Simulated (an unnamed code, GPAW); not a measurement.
# Optical response of a layer of WSeS (model structure), part 2 of 2

A sheet has no bulk dielectric constant, so the results for WSeS (model structure) are given per area. The structure is a model built here, which may or may not match a known phase. The cell is first relaxed with the unnamed code.

GPAW 26.7.0; DFT, PBE, plane-wave PAW (GPAW data sets), scalar-relativistic, RPA, optical limit.

So far: Set-up; Relaxation.

### Step 3. Ground state

First the ground state: is it a metal or has it a gap?

This step: DFT, PBE, plane-wave PAW (GPAW data sets), scalar-relativistic, ground state (GPAW 26.7.0).

The cell differs from the one that the last finished run ended in (c 30.335 → 19.207 Å).

Input file gs.py:

```python
from ase import Atoms
from ase.dft.bandgap import bandgap
from gpaw import GPAW, PW, FermiDirac

atoms = Atoms(['W', 'Se', 'S'],
              cell=[[3.252977318418, 0.000000002786, 0.000000000000],
                    [-1.626488661621, 2.817160994292, 0.000000000000],
                    [0.000000000000, 0.000000000000, 19.206531510000]],
              scaled_positions=[[0.000000000000, 1.000000000000, 0.504562786200],
                                [0.666666666667, 0.333333333333, 0.415414610200],
                                [0.666666666667, 0.333333333333, 0.584585389800]],
              pbc=[True, True, False])
atoms.calc = GPAW(mode=PW(500), xc='PBE', kpts={'size': (8, 8, 1), 'gamma': True},
                  occupations=FermiDirac(0.05), maxiter=150, txt='gs.txt')
print('energy (eV)', atoms.get_potential_energy())
print('Fermi level (eV)', atoms.calc.get_fermi_level())
print('valence electrons', atoms.calc.get_number_of_electrons())
print('gap (eV)', bandgap(atoms.calc, output=None)[0])
print('direct gap (eV)', bandgap(atoms.calc, direct=True, output=None)[0])
atoms.calc.write('gs.gpw')
```

Run with:

```bash
> OMP_NUM_THREADS=1 python gs.py
```

Numbers of over 12 decimals in the logs are rounded to 6 here.

Output:

```text
__  _  _
 | _ |_)|_||  |
 |__||  | ||/\| - 26.7.0

Versions:
  Python: 3.12.14
  ASE:    3.29.0
  Numpy:  2.5.5
  Scipy:  1.18.1
  Libxc:  7.0.0

Input parameters:
  mode=PW(ecut=500.0),
  kpts=MonkhorstPack(size=(8, 8, 1), gamma=True),
  maxiter=150,
  occupations=Occupations(name='fermi-dirac', width=0.05, fixmagmom=False),
  xc=XC(name='PBE')

Diagonalizing LCAO Hamiltonian
Converting LCAO to pw mode

               S
         W

               Se

Atoms  # Å, Bohr magnetons
|   | symbol |         x |        y |         z |    initial magnetic moments |
| 0 |      W | -1.626489 | 2.817161 |  9.690901 | ( 0.0000,  0.0000,  0.0000) |
| 1 |     Se |  1.626489 | 0.939054 |  7.978674 | ( 0.0000,  0.0000,  0.0000) |
| 2 |      S |  1.626489 | 0.939054 | 11.227858 | ( 0.0000,  0.0000,  0.0000) |

Unit cell  # Å
| periodic |         x |        y |         z |   lengths |     angles |
|      yes |  3.252977 | 0.000000 |  0.000000 |  3.252977 |  90.000000 |
|      yes | -1.626489 | 2.817161 |  0.000000 |  3.252977 |  90.000000 |
|       no |  0.000000 | 0.000000 | 19.206532 | 19.206532 | 120.000000 |

Number of symmetries: 6
Symmetry operations  # r_c * U_cc + t_c -> r_c
|   | kind |            matrix            |
| 0 |  σ   |  1, 1, 0,  0,-1, 0,  0, 0, 1 |
| 1 |  E   |  1, 0, 0,  0, 1, 0,  0, 0, 1 |
| 2 |  C3  |  0, 1, 0, -1,-1, 0,  0, 0, 1 |
| 3 |  σ   |  0,-1, 0, -1, 0, 0,  0, 0, 1 |
| 4 |  σ   | -1, 0, 0,  1, 1, 0,  0, 0, 1 |
| 5 |  C3  | -1,-1, 0,  1, 0, 0,  0, 0, 1 |

BZ-sampling:
  Number of BZ points: 64
  Number of IBZ points: 10

  Monkhorst-Pack size: [8, 8, 1]
  Monkhorst-Pack shift: [0.0625, 0.0625, 0.0]

K-points  # in reciprocal-cell coordinates
|   |                                coordinates |     weight |
| 0 | (  0.00000000,   0.00000000,   0.00000000) | 0.01562500 |
| 1 | (  0.12500000,   0.00000000,   0.00000000) | 0.09375000 |
| 2 | (  0.25000000,  -0.12500000,   0.00000000) | 0.09375000 |
| 3 | (  0.25000000,   0.00000000,   0.00000000) | 0.09375000 |
| 4 | (  0.37500000,  -0.12500000,   0.00000000) | 0.18750000 |
| 5 | (  0.37500000,   0.00000000,   0.00000000) | 0.09375000 |
| 6 | (  0.37500000,   0.37500000,   0.00000000) | 0.09375000 |
| 7 | (  0.50000000,   0.25000000,   0.00000000) | 0.09375000 |
| 8 | (  0.50000000,   0.37500000,   0.00000000) | 0.18750000 |
| 9 | (  0.50000000,   0.50000000,   0.00000000) | 0.04687500 |

Plane wave coefficients: 4506
Cutoff: 500.0 eV

Spin-components: 1 (collinear spins)
Bands:           20
Projectors:      16
Spin-degeneracy: 2
Datatype:        complex128

Parallelization:
  kpt:    1
  domain: 1
  band:   1

Density:
  Valence electrons: 26.0
  Components: 1
  Grid points: [ 18  18 100]
  Charge: 0.0  # |e|

Potential:
  Grid points: [ 18  18 100]

species:
  W:
    name:    Tungsten
    id:
    Z:       74.0
    valence: 14
    core:    60
    charge:  0.0  # [|e|]
    compensation charges:
      type: gauss
      rc: 0.40  # [Å]
      lmax: 2
    cutoffs:
      filter: 2.36  # [Å]
      core: 3.02  # [Å]
    projectors
    | kind |    occ | energy [eV] | rcut [Å] |
    |   5s |  2.000 |     -78.830 |    1.344 |
    |   6s |  2.000 |      -5.697 |    1.344 |
    |   5p |  6.000 |     -43.233 |    1.355 |
    |   6p |  0.000 |      -1.367 |    1.355 |
    |   5d |  4.000 |      -4.494 |    1.228 |
    |    d |        |      22.717 |    1.228 |

    Using partial waves for W as LCAO basis

  Se:
    name:    Selenium
    id:
    Z:       34.0
    valence: 6
    core:    28
    charge:  0.0  # [|e|]
    compensation charges:
      type: gauss
      rc: 0.27  # [Å]
      lmax: 2
    cutoffs:
      filter: 1.77  # [Å]
      core: 2.67  # [Å]
    projectors
    | kind |    occ | energy [eV] | rcut [Å] |
    |   4s |  2.000 |     -17.277 |    0.847 |
    |   4p |  4.000 |      -6.512 |    1.005 |
    |    s |        |       9.935 |    0.847 |
    |    p |        |      20.699 |    1.005 |
    |    d |        |       0.000 |    0.847 |

    Using partial waves for Se as LCAO basis

  S:
    name:    Sulfur
    id:
    Z:       16.0
    valence: 6
    core:    10
    charge:  0.0  # [|e|]
    compensation charges:
      type: gauss
      rc: 0.24  # [Å]
      lmax: 2
    cutoffs:
      filter: 1.77  # [Å]
      core: 1.66  # [Å]
    projectors
    | kind |    occ | energy [eV] | rcut [Å] |
    |   3s |  2.000 |     -17.254 |    0.974 |
    |   3p |  4.000 |      -7.008 |    0.979 |
    |    s |        |       9.957 |    0.974 |
    |    p |        |      20.203 |    0.979 |
    |    d |        |       0.000 |    0.900 |

    Using partial waves for S as LCAO basis

Reference energy: -515732.823683  # eV

eigensolver:
  PPCG
  Converge bands: occupied
  niter=2

density mixing:
  MSR1-Mixer
  Pratt-step length: 0.05
  Maximum mixing coefficient: 0.75
  Old densities: 10
  SVD Regularization: 0.005
  Good broyden scale: 1.0
  Trust region scale: 1.0
  Backstep threshold: 4.0
  History deletion threshold: 6.0
  Fourier metric: weight=20.0, sigma=0.015

occupation numbers:
  Fermi-Dirac:
    width: 0.0500  # eV

poisson solver:
  ecut: 4000.0  # eV

xc functional:
  name: PBE with 2 nearest neighbor stencil

convergence criteria:
- Maximum [total energy] change in last 3 cyles: 0.0005 eV / valence electron
- Maximum integral of absolute [dens]ity change: 0.0001 electrons / valence electron
- Maximum integral of absolute [eigenst]ate change: 4e-08 eV^2 / valence electron
maximum number of iterations: 150

SCF iterations
|iter     |      energy | eigst |  dens |
|iter:   1||  -21.509545 | +0.07 |       |
|iter:   2||  -21.460595 | -1.58 | -1.19 |
|iter:   3||  -21.435856 | -1.40 | -1.23 |
|iter:   4||  -21.298281 | -1.60 | -1.50 |
|iter:   5||  -21.234585 | -2.12 | -1.67 |
|iter:   6||  -21.221919 | -2.62 | -1.91 |
|iter:   7||  -21.219528 | -3.33 | -2.19 |
|iter:   8||  -21.219541c| -4.35 | -3.04 |
|iter:   9||  -21.219544c| -4.93 | -3.58 |
|iter:  10||  -21.219545c| -5.40 | -4.25c|
|iter:  11||  -21.219545c| -5.80 | -4.88c|
|iter:  12||  -21.219545c| -6.21 | -5.36c|
|iter:  13||  -21.219545c| -6.59 | -5.97c|
|iter:  14||  -21.219545c| -7.02 | -6.38c|
|iter:  15||  -21.219545c| -7.38 | -6.72c|
|iter:  16||  -21.219545c| -7.65c| -6.83c|

Converged in 16 steps
Energy contributions relative to reference atoms: (reference = -515732.823683)

Energy contributions:
  Kinetic:          16.018333
  Coulomb:         -18.002931
  Zero:              0.028031
  External:          0.000000
  Xc:              -19.262978
  Entropy:          -0.000000
  Spinorbit:         0.000000
  ----------------------------
  Free energy:     -21.219545
  Extrapolated:    -21.219545

dipole moment: (-2.203054, -12.702491, -0.051103)  # |e|*Ang

Fermi level: -0.107
Eigenvalues  # (at kpt = [0.000, 0.000, 0.000])
| band index |      eig [eV] | occ [0-2] |
|          0 |       -74.815 |     2.000 |
|        ... |               |           |
|          5 |       -14.226 |     2.000 |
|          6 |        -7.151 |     2.000 |
|          7 |        -3.670 |     2.000 |
|          8 |        -3.670 |     2.000 |
|          9 |        -3.183 |     2.000 |
|         10 |        -2.256 |     2.000 |
|         11 |        -2.256 |     2.000 |
|         12 |        -1.048 |     2.000 |
|         13 |         1.909 |     0.000 |
|         14 |         1.909 |     0.000 |
|         15 |         2.152 |     0.000 |
|         16 |         2.152 |     0.000 |
|         17 |         3.488 |     0.000 |
|         18 |         4.222 |     0.000 |
|         19 |         4.339 |     0.000 |

Gap: 1.981 eV
Transition (v -> c):
  (s=0, k=0, n=12, [0.00, 0.00, 0.00]) -> (s=0, k=6, n=13, [0.38, 0.38, 0.00])
Direct/indirect transitions are different
Direct gap: 2.076 eV
Transition at: (s=0, k=6, n=12, [0.38, 0.38, 0.00])
vacuum-level: 4.440  # V

--- standard output ---
energy (eV) -21.219545
Fermi level (eV) -0.107255
valence electrons 26.0
gap (eV) 1.981475
direct gap (eV) 2.075507
```

This step gave:

| Quantity | Value |
| --- | --- |
| energy | -21.22 eV |
| Fermi energy | -0.1073 eV |
| gap on the k-mesh | 1.981 eV |
| direct gap on the mesh | 2.076 eV |
| electrons | 26 |

There is a gap, 1.98 eV on this mesh (points off the mesh can give less), so no carriers' term is needed.

### Step 4. Bands for the response

At the fixed density, many empty bands are solved on the mesh of the response, since the spectrum sums over them.

This step: DFT, PBE, plane-wave PAW (GPAW data sets), scalar-relativistic, bands at fixed density (GPAW 26.7.0).

Input file nscf.py:

```python
from ase.dft.bandgap import bandgap
from gpaw import GPAW, FermiDirac

calc = GPAW('gs.gpw').fixed_density(kpts={'size': (24, 24, 1), 'gamma': True}, nbands=52, convergence={'bands': 46},
                                    occupations=FermiDirac(0.001), txt='nscf.txt')
print('gap (eV)', bandgap(calc, output=None)[0])
print('direct gap (eV)', bandgap(calc, direct=True, output=None)[0])
print('top band over the Fermi level (eV)', min(calc.get_eigenvalues(kpt=k)[45] for k in range(len(calc.get_ibz_k_points()))) - calc.get_fermi_level())
calc.write('full.gpw', mode='all')
```

Run with:

```bash
> OMP_NUM_THREADS=1 python nscf.py
```

Output:

```text
Diagonalizing LCAO Hamiltonian
Converting LCAO to pw mode
convergence criteria:
- Maximum integral of absolute [eigenst]ate change: 4e-08 eV^2 / valence electron
maximum number of iterations: 150

SCF iterations
|iter     |      energy | eigst |  dens |
|iter:   1||             | +3.43 |       |
|iter:   2||             | +2.02 |       |
|iter:   3||             | +1.03 |       |
|iter:   4||             | -0.05 |       |
|iter:   5||             | -1.07 |       |
|iter:   6||             | -1.96 |       |
|iter:   7||             | -2.78 |       |
|iter:   8||             | -3.56 |       |
|iter:   9||             | -4.25 |       |
|iter:  10||             | -4.85 |       |
|iter:  11||             | -5.39 |       |
|iter:  12||             | -5.85 |       |
|iter:  13||             | -6.29 |       |
|iter:  14||             | -6.70 |       |
|iter:  15||             | -7.08 |       |
|iter:  16||             | -7.45c|       |
SCF steps: 16
  __  _  _
 | _ |_)|_||  |
 |__||  | ||/\| - 26.7.0

Versions:
  Python: 3.12.14
  ASE:    3.29.0
  Numpy:  2.5.5
  Scipy:  1.18.1
  Libxc:  7.0.0

Input parameters:
  mode=PW(ecut=500.0),
  convergence={'bands': 46},
  gpts=array([ 18,  18, 100]),
  kpts=MonkhorstPack(size=(24, 24, 1), gamma=True),
  maxiter=150,
  nbands=52,
  occupations=Occupations(name='fermi-dirac', width=0.001, fixmagmom=False),
  parallel={},
  xc=XC(name='PBE')

--- standard output ---
gap (eV) 1.690769
direct gap (eV) 1.690769
top band over the Fermi level (eV) 17.236371
```

This step gave:

```
gap on the k-mesh      : 1.691 eV
direct gap on the mesh : 1.691 eV
```

### Step 5. Dielectric function, RPA

Transitions between filled and empty bands, summed over the zone, give the optical response, so mesh, band count and broadening shape it.

The induced potential is part of this response.

This step: DFT, PBE, plane-wave PAW (GPAW data sets), scalar-relativistic, RPA, optical limit (GPAW 26.7.0).

Input file df.py:

```python
from gpaw.response.df import DielectricFunction

df = DielectricFunction('full.gpw', frequencies={'type': 'nonlinear', 'domega0': 0.03, 'omega2': 8},
                        ecut=30,
                        eta=0.2,
                        nbands=46,
                        truncation='2D',
                        txt='df.txt')
for direction in ['x', 'z']:
    df.get_polarizability(xc='RPA', direction=direction, filename=f'df_{direction}.csv')
```

Run with:

```bash
> OMP_NUM_THREADS=1 python df.py
```

Output:

```text
Using integrator: PointIntegrator
NonLinearFrequencyDescriptor(from 0.000 to 97.120 eV, 538 points)
Nonperiodic BCs:  [False False  True]
Using integrator: PointIntegrator
NonLinearFrequencyDescriptor(from 0.000 to 97.120 eV, 538 points)
Nonperiodic BCs:  [False False  True]

Calculating chi0 body with:
    Ground state adapter containing:
    Number of spins: 1
    Number of kpoints: 576
    Number of irreducible kpoints: 61
    Number of completely occupied states: 13
    Number of partially occupied states: 13

    Linear response parametrization:
    q_c: [0.0, 0.0, 0.0]
    Number of frequency points: 538
    Planewave cutoff: 30.0
    Number of bands: 46
    Number of planewaves: 83
    Broadening (eta): 0.2

Integrating chi0 body.

Symmetries of q_c:
    Direct symmetries (Uq -> q): 6
    Indirect symmetries (TUq -> q): 6
In total 12 allowed symmetries.

61 groups of equivalent kpoints. 89.409722% reduction.

Integral kind: spectral function

Calculating chi0 optical extensions with:
    Ground state adapter containing:
    Number of spins: 1
    Number of kpoints: 576
    Number of irreducible kpoints: 61
    Number of completely occupied states: 13
    Number of partially occupied states: 13

    Linear response parametrization:
    Number of frequency points: 538
    Planewave cutoff: 30.0
    Number of bands: 46
    Number of planewaves: 83
    Broadening (eta): 0.2
Integrating chi0 head and wings.

Symmetries of q_c:
    Direct symmetries (Uq -> q): 6
    Indirect symmetries (TUq -> q): 6
In total 12 allowed symmetries.

61 groups of equivalent kpoints. 89.409722% reduction.

Integral kind: spectral function wings
```

Read-outs, printed or worked out from the files:

- static polarisability along x: 6.085 Å
- strongest absorbance peak: 4.049 eV
- peak absorbance: 16.17 %

Values under the direct gap are tails of Lorentzian lines. The absorbance of the free sheet, E ∥ x by photon energy; read off at these points:

```csv
photon energy (eV),"absorbance of the free sheet, E ∥ x (%)"
0,0
1,0.185
2,3.20
3,13.8
4,16.1
5,12.8
6,13.3
7,13.2
8,9.47
9,8.75
10,9.60
11,10.9
12,9.19
13,8.41
14,6.77
15,6.09
16,5.50
17,4.38
```

Values under the direct gap are tails of Lorentzian lines. The Im polarisability per area by photon energy; read off at these points:

```csv
photon energy (eV),E ∥ x (Å),E ∥ z (Å)
0.00,0,0
0.50,0.112,3.0e-4
1.00,0.291,6.1e-4
1.50,0.888,9.8e-4
2.00,2.60,0.00149
2.50,5.41,0.00268
3.00,8.47,0.00593
3.10,8.79,0.00661
3.50,7.66,0.0107
4.00,7.60,0.0127
4.50,6.11,0.0146
5.00,4.64,0.0208
5.50,4.52,0.0356
6.00,4.03,0.0369
6.50,3.97,0.0410
7.00,3.44,0.0492
7.50,2.19,0.0591
8.00,2.06,0.0649
8.50,1.79,0.0728
9.00,1.68,0.0819
9.50,1.72,0.0777
10.00,1.67,0.0882
10.50,1.71,0.0728
11.00,1.76,0.0897
11.50,1.51,0.116
12.00,1.33,0.123
12.50,1.19,0.121
13.00,1.11,0.120
13.50,0.910,0.153
14.00,0.817,0.159
14.50,0.807,0.158
15.00,0.681,0.176
15.50,0.619,0.174
16.00,0.572,0.200
16.50,0.486,0.216
17.00,0.424,0.240
```

The Re polarisability per area by photon energy:

```csv
photon energy (eV),E ∥ x (Å),E ∥ z (Å)
0.0,6.08,0.391
0.5,6.22,0.391
1.0,6.68,0.392
1.5,7.75,0.394
2.0,8.17,0.397
2.5,9.15,0.402
3.0,6.09,0.407
3.5,2.56,0.411
4.0,1.44,0.413
4.5,-0.283,0.421
5.0,-0.184,0.430
5.5,-0.534,0.432
6.0,-0.765,0.432
6.5,-1.03,0.437
7.0,-1.58,0.443
7.5,-1.45,0.446
8.0,-1.07,0.448
8.5,-1.12,0.445
9.0,-0.701,0.452
9.5,-0.732,0.450
10.0,-0.722,0.453
10.5,-0.710,0.462
11.0,-0.890,0.486
11.5,-0.986,0.496
12.0,-1.07,0.489
12.5,-0.989,0.486
13.0,-1.06,0.514
13.5,-1.04,0.521
14.0,-0.890,0.512
14.5,-0.927,0.527
15.0,-0.888,0.546
15.5,-0.829,0.559
16.0,-0.825,0.583
16.5,-0.777,0.599
17.0,-0.678,0.612
```

The most distinct maxima of the absorbance of the free sheet, E ∥ x lie at 4.07 and 10.95 eV, the highest at 4.07 eV. 

### Step 6. Outcome

```yaml
static_polarisability_along_x: 6.08 Å
strongest_absorbance_peak: 4.05 eV
peak_absorbance: 16.2 %
```

In words: At this level (PBE, RPA) the WSeS sheet has a static in-plane polarisability of 6.08 Å and absorbs 4.6 % of green light at normal incidence. In the base run the highest peak of the absorbance is 16.2 % of normally incident light, at 4.05 eV (E ∥ x, up to 17 eV). On the mesh the gap is 1.69 eV and the least direct gap 1.69 eV. Excitons and phonon-assisted transitions are missing; PBE gaps are as a rule too small, which pulls the onset down and the polarisability up. Spin-orbit coupling is left out although heavy atoms are present. The sum runs over mesh points, so small or evenly spaced maxima can still be ripples of the mesh. The curves end at 17 eV, about where the summed bands run out. GPAW gives the polarisability directly, with the Coulomb interaction cut off across the sheet. In this version of GPAW the matrix elements of the optical limit are incomplete, which can lower ε − 1 by up to a tenth where first-row anions or d states rule, and shift it by more in d metals.

[Machine, clock and banner lines and Python warnings are left out of the logs.]

[Logs are printed without paths, hosts, clocks, repeated set-up lines and the standing remarks that a program may print on its own settings, such as how far it seeks lower states.]

[Hosts, paths, dates, database ids (printed as entryN), source tags and the programs' standing remarks are cut or masked in the printed files.]
